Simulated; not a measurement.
Two G0W0 runs on CaF2 (Fluorite).

```xyz
3
Lattice="0.0000 2.7310 2.7310 2.7310 0.0000 2.7310 2.7310 2.7310 0.0000" Properties=species:S:1:pos:R:3 pbc="T T T"
Ca    0.0000    0.0000    0.0000
F     1.3655    1.3655    1.3655
F     4.0965    4.0965    4.0965
```

The cell and positions come from the Crystallography Open Database and are kept as given unless a step says otherwise. PAW set soft_2, made with PBE.

The first (start PBE, 4×4×4 mesh, 121 empty bands, screening to 120 eV; 1 × NVIDIA H100 80GB HBM3 (shared by 6 runs) with 3 threads of AMD EPYC 7R13 (Zen 3), shared host) gave, on its mesh: starting gap 7.30 eV, G0W0 gap 10.34 eV, RPA ε∞ (mean) 2.19, 6.7 s.

The second gave: starting gap 7.30 eV, G0W0 gap 10.35 eV, RPA ε∞ (mean) 2.19, 16 s.

**Question.** What was changed in the input? Choose among start, files, mesh, bands and cutoff, frequency model or another key.

Changed: mesh from 4×4×4 to 6×6×6 and frequency model from contour deformation to plasmon pole. The starting gap stayed, which rules out the functional and points to the GW step. Other changes could give like numbers; this is the one that was made.

Limits: not at the basis limit; coarse k mesh.

[Paths, hosts, dates, memory and timing lines, banners, echoed tables and standing remarks are left out of the program output.]

[Logs are printed without paths, hosts, clocks, repeated set-up lines and the standing remarks that a program may print on its own settings, such as how far it seeks lower states.]

[Runs of the session that timed out or met a known fault of the program may be left out.]

[Cells called generated may have been cut or substituted from an entry of the Crystallography Open Database or the Materials Project.]

[Hosts, paths, dates, database ids (printed as entryN), source tags and the programs' standing remarks are cut or masked in the printed files.]
